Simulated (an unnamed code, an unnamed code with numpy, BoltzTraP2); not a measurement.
# Selenium: band edges, effective masses and transport, part 3 of 3

Aim: where do the bands of Selenium have their extrema, how heavy are electrons and holes, and what Seebeck coefficient follows?

unnamed code; DFT PBE, scalar-relativistic, plane waves, PAW.

So far. Step 6 (Bands over the whole zone): On this path the gap is indirect, 1.03 eV, with the valence top at L and the conduction bottom at H. The least direct gap is 1.21 eV. Step 9 (Effective masses): The refined gap is 1.029 eV, 10 meV under the value on the ground-state mesh, which misses an extremum.

### Step 10. Boltzmann transport at constant relaxation time

The bands are interpolated by star functions and summed on a fine mesh. With rigid bands and one relaxation time τ, the Seebeck coefficient is free of τ and the conductivities scale with it.

This step: DFT PBE, scalar-relativistic, plane waves, PAW (unnamed code with numpy post-processing).

This step gave:

* hole density-of-states mass at 300 K: 2.94 m_e, all valleys
* electron density-of-states mass at 300 K: 0.476 m_e, all valleys; rough where light
* gap used: 1.029 eV

Rigid bands, constant relaxation time; rows that the mesh does not resolve are left out; y agrees with x. Transport, by row, the first 40 of 48 rows:

| T (K) | doping (cm^-3, + holes) | mu - E_VBM (eV) | S x (uV/K) | S z (uV/K) | sigma/tau x (1/(Ω m s)) | sigma/tau z (1/(Ω m s)) | kappa_e/tau x (W/(m K s)) | kappa_e/tau z (W/(m K s)) | S² sigma/tau x (W/(m K² s)) | S² sigma/tau z (W/(m K² s)) | R_H, B along z (cm³/C) | Lorenz number (1e-8 V²/K²) | conductivity mass (m_e) | minority/majority carriers | mean S with tau ~ 1/DOS (uV/K) |
| --- | --- | --- | --- | --- | --- | --- | --- | --- | --- | --- | --- | --- | --- | --- | --- |
| 300 | -1.00e21 | 1.399 | -56.1 | -52.8 | 2.14e19 | 6.82e19 | 1.70e14 | 5.44e14 | 6.76e10 | 1.90e11 | -0.00466 | 2.66 | 0.761 | 4.00e-25 | 48.6 |
| 300 | -3.00e20 | 1.278 | -41 | -49 | 1.04e19 | 3.13e19 | 7.80e13 | 2.35e14 | 1.74e10 | 7.51e10 | -0.0191 | 2.51 | 0.488 | 1.40e-22 | 6.9 |
| 300 | -1.00e20 | 1.168 | -68.2 | -75.9 | 4.83e18 | 1.28e19 | 3.20e13 | 8.86e13 | 2.24e10 | 7.40e10 | -0.0617 | 2.26 | 0.376 | 3.00e-20 | -28 |
| 300 | -3.00e19 | 1.089 | -128.9 | -134.5 | 1.73e18 | 4.34e18 | 1.04e13 | 2.73e13 | 2.88e10 | 7.86e10 | -0.209 | 2.05 | 0.325 | 2.10e-18 | -82.3 |
| 300 | -1.00e19 | 1.044 | -205.3 | -210.7 | 6.17e17 | 1.52e18 | 3.48e12 | 8.93e12 | 2.60e10 | 6.73e10 | -0.629 | 1.92 | 0.307 | 3.70e-17 | -153.2 |
| 300 | -3.00e18 | 1.006 | -301.4 | -306.9 | 1.90e17 | 4.63e17 | 1.04e12 | 2.65e12 | 1.73e10 | 4.36e10 | -2.1 | 1.87 | 0.3 | 5.40e-16 | -246.7 |
| 300 | -1.00e18 | 0.9751 | -393.7 | -399.2 | 6.40e16 | 1.55e17 | 3.45e11 | 8.79e11 | 9.92e9 | 2.47e10 | -6.29 | 1.85 | 0.298 | 5.20e-15 | -338.2 |
| 300 | -1.00e17 | 0.9147 | -591.1 | -596.5 | 6.42e15 | 1.56e16 | 3.45e10 | 8.77e10 | 2.24e9 | 5.54e9 | -62.9 | 1.84 | 0.297 | 5.40e-13 | -535.2 |
| 300 | 1.00e17 | 0.1846 | 823.8 | 808.5 | 3.62e15 | 8.30e15 | 1.83e10 | 3.93e10 | 2.46e9 | 5.42e9 | 16.9 | 1.63 | 0.544 | 5.50e-13 | 777.9 |
| 300 | 1.00e18 | 0.125 | 625.4 | 610.1 | 3.62e16 | 8.29e16 | 1.83e11 | 3.93e11 | 1.42e10 | 3.09e10 | 1.69 | 1.63 | 0.544 | 5.40e-15 | 579.5 |
| 300 | 3.00e18 | 0.0964 | 530.8 | 515.5 | 1.09e17 | 2.49e17 | 5.51e11 | 1.18e12 | 3.06e10 | 6.61e10 | 0.563 | 1.63 | 0.544 | 6.00e-16 | 485 |
| 300 | 1.00e19 | 0.0648 | 427.4 | 412.1 | 3.62e17 | 8.27e17 | 1.84e12 | 3.94e12 | 6.61e10 | 1.40e11 | 0.169 | 1.64 | 0.545 | 5.30e-17 | 381.7 |
| 300 | 3.00e19 | 0.0349 | 333.6 | 318.5 | 1.09e18 | 2.46e18 | 5.56e12 | 1.19e13 | 1.21e11 | 2.50e11 | 0.0566 | 1.66 | 0.547 | 5.60e-18 | 288.4 |
| 300 | 1.00e20 | -0.0015 | 232.9 | 218.4 | 3.62e18 | 8.02e18 | 1.90e13 | 4.04e13 | 1.96e11 | 3.82e11 | 0.0172 | 1.71 | 0.554 | 4.10e-19 | 189.1 |
| 300 | 3.00e20 | -0.0446 | 146.7 | 134.6 | 1.08e19 | 2.25e19 | 5.92e13 | 1.25e14 | 2.32e11 | 4.08e11 | 0.00586 | 1.84 | 0.575 | 2.60e-20 | 106 |
| 300 | 1.00e21 | -0.1215 | 67.4 | 66.1 | 3.28e19 | 6.26e19 | 1.95e14 | 3.96e14 | 1.49e11 | 2.73e11 | 0.00139 | 2.04 | 0.659 | 3.90e-22 | 43.9 |
| 600 | -1.00e21 | 1.363 | -96.3 | -98.9 | 1.97e19 | 6.26e19 | 3.14e14 | 9.69e14 | 1.83e11 | 6.12e11 | -0.00554 | 2.61 | 0.829 | 1.20e-12 | 44.4 |
| 600 | -3.00e20 | 1.242 | -102.5 | -113.1 | 9.19e18 | 2.75e19 | 1.49e14 | 4.42e14 | 9.66e10 | 3.52e11 | -0.0212 | 2.69 | 0.553 | 4.30e-11 | -7.9 |
| 600 | -1.00e20 | 1.137 | -140.7 | -153.5 | 4.10e18 | 1.13e19 | 5.67e13 | 1.65e14 | 8.12e10 | 2.67e11 | -0.0655 | 2.37 | 0.433 | 9.70e-10 | -67.9 |
| 600 | -3.00e19 | 1.047 | -217.9 | -230 | 1.42e18 | 3.77e18 | 1.75e13 | 5.05e13 | 6.77e10 | 1.99e11 | -0.219 | 2.15 | 0.383 | 1.90e-8 | -149.7 |
| 600 | -1.00e19 | 0.9807 | -303.8 | -315.5 | 4.99e17 | 1.30e18 | 5.88e12 | 1.68e13 | 4.60e10 | 1.29e11 | -0.657 | 2.07 | 0.368 | 2.00e-7 | -236.1 |
| 600 | -3.00e18 | 0.9148 | -404.3 | -415.8 | 1.52e17 | 3.95e17 | 1.77e12 | 5.05e12 | 2.49e10 | 6.83e10 | -2.19 | 2.04 | 0.362 | 2.40e-6 | -336.6 |
| 600 | -1.00e18 | 0.8569 | -498 | -509.5 | 5.11e16 | 1.32e17 | 5.91e11 | 1.69e12 | 1.27e10 | 3.43e10 | -6.57 | 2.04 | 0.361 | 2.20e-5 | -430.3 |
| 600 | -1.00e17 | 0.7375 | -692.7 | -704.8 | 5.14e15 | 1.33e16 | 7.90e10 | 2.10e11 | 2.47e9 | 6.60e9 | -65.3 | 2.6 | 0.36 | 0.0022 | -627.8 |
| 600 | 1.00e17 | 0.4216 | 888.8 | 879.7 | 3.34e15 | 6.95e15 | 5.89e10 | 1.42e11 | 2.64e9 | 5.38e9 | 14.5 | 3.17 | 0.621 | 0.0022 | 771 |
| 600 | 1.00e18 | 0.3026 | 697.7 | 690.4 | 3.33e16 | 6.90e16 | 2.83e11 | 6.29e11 | 1.62e10 | 3.29e10 | 1.5 | 1.47 | 0.624 | 2.20e-5 | 656.6 |
| 600 | 3.00e18 | 0.2457 | 603.2 | 595.9 | 9.98e16 | 2.07e17 | 8.42e11 | 1.87e12 | 3.63e10 | 7.35e10 | 0.5 | 1.46 | 0.624 | 2.50e-6 | 562.8 |
| 600 | 1.00e19 | 0.1831 | 499.5 | 492.3 | 3.32e17 | 6.89e17 | 2.80e12 | 6.22e12 | 8.29e10 | 1.67e11 | 0.15 | 1.46 | 0.625 | 2.20e-7 | 459.3 |
| 600 | 3.00e19 | 0.1252 | 405 | 398.1 | 9.95e17 | 2.06e18 | 8.42e12 | 1.87e13 | 1.63e11 | 3.26e11 | 0.0498 | 1.46 | 0.626 | 2.40e-8 | 365.2 |
| 600 | 1.00e20 | 0.0592 | 302.1 | 295.9 | 3.29e18 | 6.76e18 | 2.82e13 | 6.24e13 | 3.01e11 | 5.92e11 | 0.0147 | 1.48 | 0.633 | 2.00e-9 | 263.3 |
| 600 | 3.00e20 | -0.0081 | 209.7 | 205.7 | 9.67e18 | 1.95e19 | 8.51e13 | 1.88e14 | 4.25e11 | 8.25e11 | 0.00467 | 1.54 | 0.653 | 1.80e-10 | 174 |
| 600 | 1.00e21 | -0.106 | 113.5 | 116.2 | 2.93e19 | 5.78e19 | 2.85e14 | 6.19e14 | 3.78e11 | 7.80e11 | 9.87e-4 | 1.7 | 0.726 | 8.20e-12 | 89.6 |
| 900 | -1.00e21 | 1.318 | -134.6 | -135.5 | 1.78e19 | 5.55e19 | 4.00e14 | 1.11e15 | 3.22e11 | 1.02e12 | -0.00663 | 2.33 | 0.929 | 2.60e-8 | 16.3 |
| 900 | -3.00e20 | 1.184 | -167.7 | -177 | 7.56e18 | 2.26e19 | 1.80e14 | 5.06e14 | 2.13e11 | 7.07e11 | -0.0243 | 2.55 | 0.673 | 4.90e-7 | -46 |
| 900 | -1.00e20 | 1.074 | -222.4 | -235.1 | 3.11e18 | 8.90e18 | 7.04e13 | 1.99e14 | 1.54e11 | 4.92e11 | -0.0746 | 2.5 | 0.559 | 6.10e-6 | -118.4 |
| 900 | -3.00e19 | 0.9674 | -307.4 | -321.1 | 1.04e18 | 2.89e18 | 2.25e13 | 6.38e13 | 9.80e10 | 2.98e11 | -0.249 | 2.43 | 0.51 | 8.10e-5 | -210.6 |
| 900 | -1.00e19 | 0.8778 | -395.1 | -409.2 | 3.59e17 | 9.91e17 | 8.07e12 | 2.26e13 | 5.60e10 | 1.66e11 | -0.745 | 2.52 | 0.495 | 7.70e-4 | -301.2 |
| 900 | -3.00e18 | 0.7834 | -486.2 | -502.9 | 1.10e17 | 3.04e17 | 3.95e12 | 9.98e12 | 2.61e10 | 7.69e10 | -2.43 | 3.79 | 0.487 | 0.0086 | -401.9 |
| 900 | -1.00e18 | 0.7026 | -504.4 | -537.9 | 4.12e16 | 1.12e17 | 5.26e12 | 1.17e13 | 1.05e10 | 3.24e10 | -6.19 | 12.7 | - | 0.069 | -484.3 |
| 900 | -1.00e17 | 0.6123 | -126 | -237.2 | 1.92e16 | 4.79e16 | 9.86e12 | 2.28e13 | 3.05e8 | 2.69e9 | -8.35 | 54.8 | - | 0.7 | -519.2 |

Mean of the diagonal. Seebeck coefficient against p-type doping:

| p-type doping (cm^-3) | 300 K (μV/K) | 600 K (μV/K) | 900 K (μV/K) |
| --- | --- | --- | --- |
| 1.0e17 | 819 | 886 | 70.1 |
| 1.0e18 | 620 | 695 | 596 |
| 3.0e18 | 526 | 601 | 622 |
| 1.0e19 | 422 | 497 | 536 |
| 3.0e19 | 328 | 403 | 443 |
| 1.0e20 | 228 | 300 | 340 |
| 3.0e20 | 143 | 208 | 247 |
| 1.0e21 | 66.9 | 114 | 148 |

The density of states has structure finer than the step of the table below, so its rows give means over 0.1 eV, whole bins alone (the curve runs from -1.5 to 2.52 eV). Peaks (eV: height): -1.36: 3.78, -0.96: 3.12, -0.68: 4.15, 1.52: 4.06, 1.88: 4.38.

The density of states by energy, zero at the valence-band maximum; means over each step:

| energy (eV) | density of states (states/eV/cell) |
| --- | --- |
| -1.4 | 3.67 |
| -1.3 | 3.25 |
| -1.2 | 2.53 |
| -1.1 | 2.61 |
| -1.0 | 2.56 |
| -0.9 | 2.56 |
| -0.8 | 2.76 |
| -0.7 | 3.49 |
| -0.6 | 3.35 |
| -0.5 | 2.29 |
| -0.4 | 1.78 |
| -0.3 | 1.38 |
| -0.2 | 1.24 |
| -0.1 | 0.951 |
| 0.0 | 0.234 |
| 0.1 | 0 |
| 0.2 | 0 |
| 0.3 | 0 |
| 0.4 | 0 |
| 0.5 | 0 |
| 0.6 | 0 |
| 0.7 | 0 |
| 0.8 | 0 |
| 0.9 | 0 |
| 1.0 | 0.00465 |
| 1.1 | 0.0594 |
| 1.2 | 0.130 |
| 1.3 | 0.254 |
| 1.4 | 0.964 |
| 1.5 | 3.05 |
| 1.6 | 2.81 |
| 1.7 | 2.75 |
| 1.8 | 3.22 |
| 1.9 | 4.03 |
| 2.0 | 3.82 |
| 2.1 | 2.74 |
| 2.2 | 2.45 |
| 2.3 | 2.64 |
| 2.4 | 3.22 |

The hot, lightly doped rows show conduction by both carriers. Its onset is set by the gap, which a semilocal level does not get right.

Settings: bands on 18×18×12 points, 2238 star functions (5 a point), sums on 90×90×72; no shift of the gap.

The thermal density-of-states mass of electrons, 0.48 mₑ, agrees with 0.44 mₑ from the curvature and the valley count.

### Step 11. The same bands in BoltzTraP2

BoltzTraP2 reads the same dense bands, as an independent check.

This step: DFT PBE, scalar-relativistic, plane waves, PAW; rigid bands, constant relaxation time (BoltzTraP2 26.3.1).

Launch:

```console
$ btp2 -vv -n 2 interpolate -m 5 -e -0.1 -E 0.1 boltztrap.boltztrap
$ btp2 -vv -n 2 integrate interpolation.bt2 300:1000:300
```

Numbers of over 12 decimals in the logs are rounded to 6 here.

What it wrote:

```text
[... loader messages cut ...]
INFO    │ successfully loaded a VASP calculation
INFO    │ Fermi energy: 0.227918
INFO    │ Number of independent second-order linear response tensors: 2
INFO    │ Nvalence (before BANDANA) = 48.0
INFO    │ BANDANA output
INFO    │ 21 0.110888 0.177124 True
INFO    │ 22 0.117534 0.200943 True
INFO    │ 23 0.161544 0.209016 True
INFO    │ 24 0.246818 0.316411 True
INFO    │ 25 0.259829 0.323531 True
INFO    │ 26 0.259868 0.350277 True
INFO    │ Nvalence (after BANDANA chops off low and high lying bands) = 6.0
INFO    │ there are 394 irreducible k points in the input
INFO    │ 1970 irreducible k points have been requested
INFO    │ 12 unique rotations
INFO    │ 23640 total k points in the sphere
INFO    │ 2114 irreducible k points have been generated
INFO    │ the interpolation took 0.31 s
INFO    │ about to save the results to <dir>
INFO    │ saving the results took 0.0643 s
INFO    │ successfully loaded a BT2 calculation
INFO    │ Fermi energy: 0.227918
INFO    │ sucessfully loaded interpolation.bt2
INFO    │ rebuilding the bands took 0.245 s
INFO    │ computing the DOS took 0.0849 s
INFO    │ smoothing the DOS took 0.000438 s
INFO    │ Temperatures: [300. 600. 900.]
INFO    │ Fermi level from DFT: 0.227918
INFO    │ Refined Fermi level: 0.228225
INFO    │ Intrinsic chemical potential for each T: [0.22822514 0.22822514 0.22822514]
INFO    │ Chemical potentials: [0.13738765 0.137862   0.13833634 0.13881069 0.13928504 0.13975939
INFO    │  ...
INFO    │ computing the FD moments took 0.0652 s
INFO    │ trace output file: interpolation.trace
INFO    │ conductivity/seebeck output file: interpolation.condtens
INFO    │ Hall coefficient output file: interpolation.halltens
INFO    │ JSON output file: interpolation.btj
```

Elapsed: 3 s, on 2 threads of AMD EPYC 9R45, shared host; peak memory 0.78 GiB.

Resolved: 1.6 or more steps of the interpolation mesh to the thermal or Fermi wavevector, and some 400 points in the thermal shell; interpolated between the rows of .condtens and .halltens to the stated doping; y agrees with x. Transport, by row:

| T (K) | doping (cm^-3, + holes) | mu - E_VBM (eV) | S x (uV/K) | S z (uV/K) | sigma/tau x (1/(Ω m s)) | sigma/tau z (1/(Ω m s)) | kappa_e/tau x (W/(m K s)) | kappa_e/tau z (W/(m K s)) | R_H xyz, B along z (cm³/C) | resolved by the mesh |
| --- | --- | --- | --- | --- | --- | --- | --- | --- | --- | --- |
| 300 | -1.00e21 | 1.399 | -56.4 | -65.4 | 2.15e19 | 7.46e19 | 1.71e14 | 4.62e14 | -0.00464 | yes |
| 300 | -3.00e20 | 1.278 | -41.5 | -29.2 | 1.03e19 | 3.34e19 | 7.73e13 | 2.19e14 | -0.0192 | no |
| 300 | -1.00e20 | 1.167 | -68.6 | -69.3 | 4.75e18 | 1.19e19 | 3.15e13 | 9.99e13 | -0.0627 | no |
| 300 | -3.00e19 | 1.088 | -125.1 | -137.7 | 1.71e18 | 4.56e18 | 1.05e13 | 2.38e13 | -0.211 | no |
| 300 | -1.00e19 | 1.042 | -201.3 | -215.7 | 6.32e17 | 1.52e18 | 3.42e12 | 9.10e12 | -0.613 | no |
| 300 | -1.00e18 | 0.9746 | -393.3 | -392.1 | 6.65e16 | 1.65e17 | 3.26e11 | 1.00e12 | -6.01 | no |
| 300 | 1.00e18 | 0.125 | 624.6 | 609.4 | 3.64e16 | 8.28e16 | 1.86e11 | 3.99e11 | 1.67 | no |
| 300 | 1.00e19 | 0.0648 | 426.7 | 411.6 | 3.64e17 | 8.26e17 | 1.87e12 | 4.00e12 | 0.167 | no |
| 300 | 3.00e19 | 0.0348 | 333.1 | 318.1 | 1.09e18 | 2.46e18 | 5.65e12 | 1.21e13 | 0.0561 | no |
| 300 | 1.00e20 | -0.0018 | 232.8 | 218.4 | 3.65e18 | 8.02e18 | 1.91e13 | 4.08e13 | 0.0171 | no |
| 300 | 3.00e20 | -0.045 | 146.7 | 135.3 | 1.09e19 | 2.26e19 | 5.92e13 | 1.24e14 | 0.00583 | no |
| 300 | 1.00e21 | -0.1216 | 66.8 | 65.5 | 3.28e19 | 6.27e19 | 1.95e14 | 3.93e14 | 0.00138 | no |
| 600 | -1.00e21 | 1.363 | -96.5 | -101.5 | 1.97e19 | 6.24e19 | 3.14e14 | 9.52e14 | -0.00553 | yes |
| 600 | -3.00e20 | 1.242 | -102.7 | -111.1 | 9.15e18 | 2.76e19 | 1.49e14 | 4.39e14 | -0.0212 | yes |
| 600 | -1.00e20 | 1.137 | -140.5 | -151.9 | 4.06e18 | 1.13e19 | 5.66e13 | 1.68e14 | -0.066 | no |
| 600 | -3.00e19 | 1.046 | -216.4 | -227 | 1.42e18 | 3.81e18 | 1.76e13 | 5.07e13 | -0.221 | yes |
| 600 | -1.00e19 | 0.9795 | -301.8 | -312.9 | 4.99e17 | 1.32e18 | 5.91e12 | 1.68e13 | -0.658 | yes |
| 600 | -1.00e18 | 0.8558 | -495.9 | -506.6 | 5.12e16 | 1.34e17 | 5.90e11 | 1.69e12 | -6.55 | yes |
| 600 | 1.00e18 | 0.3025 | 697.4 | 690.3 | 3.34e16 | 6.91e16 | 2.83e11 | 6.27e11 | 1.49 | yes |
| 600 | 1.00e19 | 0.183 | 499.1 | 492.2 | 3.34e17 | 6.89e17 | 2.81e12 | 6.22e12 | 0.149 | yes |
| 600 | 3.00e19 | 0.1251 | 404.7 | 398 | 9.98e17 | 2.06e18 | 8.45e12 | 1.87e13 | 0.0496 | yes |
| 600 | 1.00e20 | 0.0591 | 301.8 | 295.8 | 3.30e18 | 6.77e18 | 2.82e13 | 6.23e13 | 0.0147 | yes |
| 600 | 3.00e20 | -0.0083 | 209.3 | 205.6 | 9.69e18 | 1.95e19 | 8.53e13 | 1.87e14 | 0.00466 | yes |
| 600 | 1.00e21 | -0.1061 | 113.3 | 116 | 2.93e19 | 5.77e19 | 2.86e14 | 6.20e14 | 9.83e-4 | yes |
| 900 | -1.00e21 | 1.318 | -134.7 | -135.7 | 1.77e19 | 5.53e19 | 4.00e14 | 1.11e15 | -0.00663 | yes |
| 900 | -3.00e20 | 1.184 | -167.8 | -176.2 | 7.54e18 | 2.26e19 | 1.80e14 | 5.08e14 | -0.0244 | yes |
| 900 | -1.00e20 | 1.073 | -222 | -233.4 | 3.10e18 | 8.92e18 | 7.06e13 | 2.01e14 | -0.0749 | yes |
| 900 | -3.00e19 | 0.9667 | -306.3 | -318.7 | 1.04e18 | 2.91e18 | 2.26e13 | 6.45e13 | -0.25 | yes |
| 900 | -1.00e19 | 0.877 | -393.8 | -406.7 | 3.58e17 | 9.99e17 | 8.12e12 | 2.28e13 | -0.747 | yes |
| 900 | -1.00e18 | 0.7018 | -501.4 | -534.8 | 4.13e16 | 1.13e17 | 5.30e12 | 1.18e13 | -6.18 | yes |
| 900 | 1.00e18 | 0.4945 | 606.8 | 566.3 | 3.45e16 | 7.23e16 | 5.76e12 | 1.57e13 | 0.328 | yes |
| 900 | 1.00e19 | 0.3211 | 535.7 | 535.9 | 2.95e17 | 6.02e17 | 3.97e12 | 9.51e12 | 0.122 | yes |
| 900 | 3.00e19 | 0.235 | 442.6 | 443.4 | 8.82e17 | 1.80e18 | 1.02e13 | 2.38e13 | 0.0409 | yes |
| 900 | 1.00e20 | 0.1386 | 339.3 | 340.8 | 2.92e18 | 5.93e18 | 3.36e13 | 7.76e13 | 0.012 | yes |
| 900 | 3.00e20 | 0.0445 | 245.7 | 248.5 | 8.55e18 | 1.73e19 | 1.01e14 | 2.33e14 | 0.00376 | yes |
| 900 | 1.00e21 | -0.0792 | 146 | 152.8 | 2.61e19 | 5.29e19 | 3.38e14 | 7.73e14 | 8.25e-4 | yes |

Where its mesh resolves the carriers it lies within 5 µV/K of the own sums, in the mean over directions.

### Step 12. Summary of results

| Property | Result |
| --- | --- |
| gap | 1.029 eV, indirect |
| valence-band maximum | L |
| conduction-band minimum | H |
| electron masses (mₑ) | 0.161, 0.364, 0.364 |
| electron valleys | 2 |
| hole masses (mₑ) | 0.171, 2.74, 11.2 |
| hole valleys | 3 |
| Seebeck coefficient at 300 K, n-type 1e19 cm⁻³ (x, y, z) | -205, -205, -211 µV/K |
| Seebeck coefficient at 300 K, p-type 1e19 cm⁻³ (x, y, z) | 427, 427, 412 µV/K |

**Reading.** Selenium has an indirect gap of 1.03 eV at this level, from L to H, with conductivity masses of 0.26 mₑ (from the curvature) for electrons and 0.48 mₑ for holes. The conduction valley is anisotropic: its heaviest mass is 2.3 times its lightest. At 1e20 cm⁻³ and 300 K the power factor over τ is larger for holes, by a factor of 6.5; equal relaxation times are assumed, which favours heavy bands. At low doping and high temperature, carriers excited across this gap cut the Seebeck coefficient and raise the Lorenz number. BoltzTraP2 and the finer own interpolation differ by 0 µV/K in the median over 24 shared points, 4 at most. Between 1e17 and 1e18 cm⁻³ the Seebeck coefficient of holes falls by 198 µV/K, the (k/e) ln 10 = 198 µV/K a decade of a non-degenerate gas. Semilocal functionals usually give gaps that are too small, and light masses that are too light along with them. Spin–orbit coupling is left out, which can shift and split bands of the heavier elements.

[Launcher and loader lines and one remark on files are left out of these logs.]

[Logs are printed without paths, hosts, clocks, repeated set-up lines and the standing remarks that a program may print on its own settings, such as how far it seeks lower states.]

[Hosts, paths, dates, database ids (printed as entryN), source tags and the programs' standing remarks are cut or masked in the printed files.]
